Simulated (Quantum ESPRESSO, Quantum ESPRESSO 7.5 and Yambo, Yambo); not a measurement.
## WSeS (2H monolayer (Janus)): a self-consistent loop beyond G0W0, cycle by cycle

Aim: iterate the self-energy on WSeS (2H monolayer (Janus)) and follow the gap from cycle to cycle.

Calculated with Quantum ESPRESSO 7.5 and Yambo 5.3.0; PBE and many-body steps on it, plane waves.

**The experiments to reproduce.**

- Gap 1.84 eV: optical gap, neutral exciton emission from PL; photoluminescence; 300 K; monolayer (non-encapsulated monolayer on SiO2/Si) (“The Defects Genome of 2D Janus Transition Metal Dichalcogenides”, 2024, arxiv:2403.06165).

Most raw output is cut from this account.

### 1. Starting point

The cell holds 3 atoms: 1 W, 1 S and 1 Se. Cell: a = 3.253 Å, b = 3.253 Å, c = 16.000 Å, α = 90.0°, β = 90.0°, γ = 120.0°. Vacuum lies along c.

The structure was relaxed with PBE. The runs that relaxed it are not among those shown. Spin-orbit coupling is left out unless a step names it.

### 2. Empty states on the mesh, 9×9×1 mesh, 90 bands

This step: Quantum ESPRESSO 7.5; DFT, PBE, plane waves, norm-conserving pseudopotentials.

The sums over transitions need many empty states on a uniform mesh; this step solves for them.

Input file pw.in:

```
&control
  calculation = 'nscf'
  prefix = 'x'
  outdir = 'o'
  pseudo_dir = 'pseudo'
/
&system
  ibrav = 0
  nat = 3
  ntyp = 3
  ecutwfc = 104.0
  nbnd = 90
  force_symmorphic = .true.
/
&electrons
  conv_thr = 1e-9
  electron_maxstep = 80
  diago_full_acc = .true.
  diago_thr_init = 5e-6
/
ATOMIC_SPECIES
  W 183.84 W.upf
  S 32.06 S.upf
  Se 78.971 Se.upf
CELL_PARAMETERS angstrom
  3.2527335269 -0.0000000002 0.0000000000
  -1.6263667633 2.8169498662 0.0000000000
  0.0000000000 0.0000000000 16.0000000000
ATOMIC_POSITIONS crystal
  W 0.3333333333 0.6666666667 0.5036869203
  S 0.6666666667 0.3333333333 0.5997416286
  Se 0.6666666667 0.3333333333 0.3965714510
K_POINTS automatic
  9 9 1 0 0 0
```

Run with:

```sh
$ OMP_NUM_THREADS=1 mpirun -n 4 pw.x -nk 4 -in pw.in > pw.out
```

The job ended after 50 s (4 MPI ranks of Arm Neoverse V1, shared host; peak memory 0.93 GiB).

This step gave:

```yaml
gap: 1.695 eV
k_of_the_valence_top: 0.3333, 0.3333, 0
k_of_the_conduction_bottom: 0.3333, 0.3333, 0
least_direct_gap: 1.695 eV
k_points_computed: 12
lowest_point_of_the_top_converged_band_above_the_valence_top: 31.41 eV
```

On this mesh the gap is 1.695 eV.

The density comes from a self-consistent run that is not shown.

### 3. Conversion and set-up

This step: Yambo 5.3.0; conversion and set-up on PBE, plane waves, norm-conserving pseudopotentials.

The states are converted to the many-body program's format and the q mesh is built.

Run with:

```sh
$ (cd o/x.save; p2y > p2y.log; mv SAVE ../..); yambo > setup.log
```

### 4. G0W0

Now the one-shot GW correction: screening in the RPA, then the self-energy of the levels asked for.

This step: G0W0 on PBE, plane waves, norm-conserving pseudopotentials.

Input file gw1.in:

```
HF_and_locXC
gw0
dyson
ppa
em1d
rim_cut
rim_w
RandQpts= 3000000
RandGvec= 100 RL
CUTGeo= "slab z"
RandGvecW= 9 RL
EXXRLvcs= 104 Ry
VXCRLvcs= 416 Ry
Chimod= "HARTREE"
% BndsRnXp
 1 | 90 |
%
NGsBlkXp= 8 Ry
% LongDrXp
 1 | 1 | 0 |
%
% GbndRnge
 1 | 90 |
%
DysSolver= "n"
ExtendOut
PPAPntXp= 27.21138 eV
% QPkrange
 1 | 12 | 16 | 27 |
%
```

Run with:

```sh
$ OMP_NUM_THREADS=1 mpirun -n 4 yambo -F gw1.in -J gw1 -C gw1 > gw1.log
```

Numbers from this step:

| Item | Value |
| --- | --- |
| G0W0 gap on the mesh | 2.688 eV |
| starting gap on the mesh | 1.695 eV |
| k of the valence top | 0.3333, 0.3333, 0 |
| k of the conduction bottom | 0.1111, 0.2222, 0 |
| least direct G0W0 gap on the computed points | 2.691 eV |
| Z at the valence top | 0.7644 |
| Z at the conduction bottom | 0.7690 |

The gap on the mesh goes from 1.70 eV to 2.69 eV, a correction of +0.99 eV.

### 5. evGW0, cycle 1

This step: evGW0 on PBE, plane waves, norm-conserving pseudopotentials.

gw2.in, as its differences from gw1.in of step 4:

```diff
@@ -30 +30,2 @@
 %
+GfnQPdb= "E < ./gw1/ndb.QP"
```

Run with:

```sh
$ OMP_NUM_THREADS=1 mpirun -n 4 yambo -F gw2.in -J gw2,gw1_W -C gw2 > gw2.log
```

Numbers from this step:

* quasiparticle gap on the mesh: 2.792 eV
* gap of the density functional on the mesh: 1.695 eV
* k of the valence top: 0.3333, 0.3333, 0
* k of the conduction bottom: 0.1111, 0.2222, 0
* least direct quasiparticle gap on the computed points: 2.815 eV
* Z at the valence top: 0.7686
* Z at the conduction bottom: 0.7855

Against G0W0 in Yambo (9×9×1 mesh, 90 bands, screening to 108.8 eV, Godby-Needs plasmon pole), the gap moves by +0.104 eV.

The program's own table gives 2.962 eV, which is too large where the input levels are shifted: this version takes Σc at the unshifted level E₀, yet steps from the shifted one. The value above is the Newton step from E₀, E₀ + Z(Σc + Σx − Vxc), rebuilt from the printed columns.

### 6. evGW0, cycle 2

The corrected levels of the last cycle go back in.

gw3.in, as its differences from gw2.in of step 5:

```diff
@@ -30,2 +30,2 @@
 %
-GfnQPdb= "E < ./gw1/ndb.QP"
+GfnQPdb= "E < ./gw2_fix/ndb.QP"
```

Run with:

```sh
$ OMP_NUM_THREADS=1 mpirun -n 4 yambo -F gw3.in -J gw3,gw1_W -C gw3 > gw3.log
```

This step gave:

```yaml
quasiparticle_gap_on_the_mesh: 2.805 eV
gap_of_the_density_functional_on_the_mesh: 1.695 eV
k_of_the_valence_top: 0.3333, 0.3333, 0
k_of_the_conduction_bottom: 0.1111, 0.2222, 0
least_direct_quasiparticle_gap_on_the_computed_points: 2.831 eV
```

Against the cycle before, the gap moves by +0.013 eV.

The program's own table gives 2.996 eV, which is too large where the input levels are shifted: this version takes Σc at the unshifted level E₀, yet steps from the shifted one. The value above is the Newton step from E₀, E₀ + Z(Σc + Σx − Vxc), rebuilt from the printed columns.

### 7. The runs together

```csv
run,mesh,bands,screening cutoff (eV),DFT gap (eV),gap on the mesh (eV),direct (eV)
G0W0,9×9×1,90,108.8,1.695,2.688,2.691
"evGW0, cycle 1",9×9×1,90,108.8,1.695,2.792,2.815
"evGW0, cycle 2",9×9×1,90,108.8,1.695,2.805,2.831
```

### 8. What came out

* G0W0: 2.688 eV
* evGW0, cycle 1: 2.792 eV
* evGW0, cycle 2: 2.805 eV
* known limits: not at the basis limit; no spin-orbit coupling

evGW0 ends at 2.80 eV, +0.12 eV from G0W0, after 2 cycles; the last moved the gap by 0.013 eV. Against experiment, by evGW0, cycle 2: the direct gap of 2.83 eV lies +0.99 eV from the measured 1.84 eV (exciton, 300 K, 2024). An exciton line or allowed optical edge lies below the quasiparticle gap by the binding energy; a forbidden edge can push the onset above it. The computed sheet is free-standing; a substrate or cover screens it further and lowers both gap and binding, while the exciton line moves little. These are gaps on the mesh, at modest bands and cutoff. The calculation has static nuclei and no excitons; a measured gap holds zero-point and thermal motion, which mostly lowers it. With atoms this heavy the missing spin-orbit coupling can matter too. Bands and cutoff are finite, so the gap is not at the basis limit. The miss can reach some tenths of an eV and take either sign; the mesh is an error of its own.

[Paths, hosts, dates, memory and timing lines, banners, echoed tables and standing remarks are left out of the program output.]

[Logs are printed without paths, hosts, clocks, repeated set-up lines and the standing remarks that a program may print on its own settings, such as how far it seeks lower states.]

[Runs of the session that timed out or met a known fault of the program may be left out.]

[Hosts, paths, dates, database ids (printed as entryN), source tags and the programs' standing remarks are cut or masked in the printed files.]
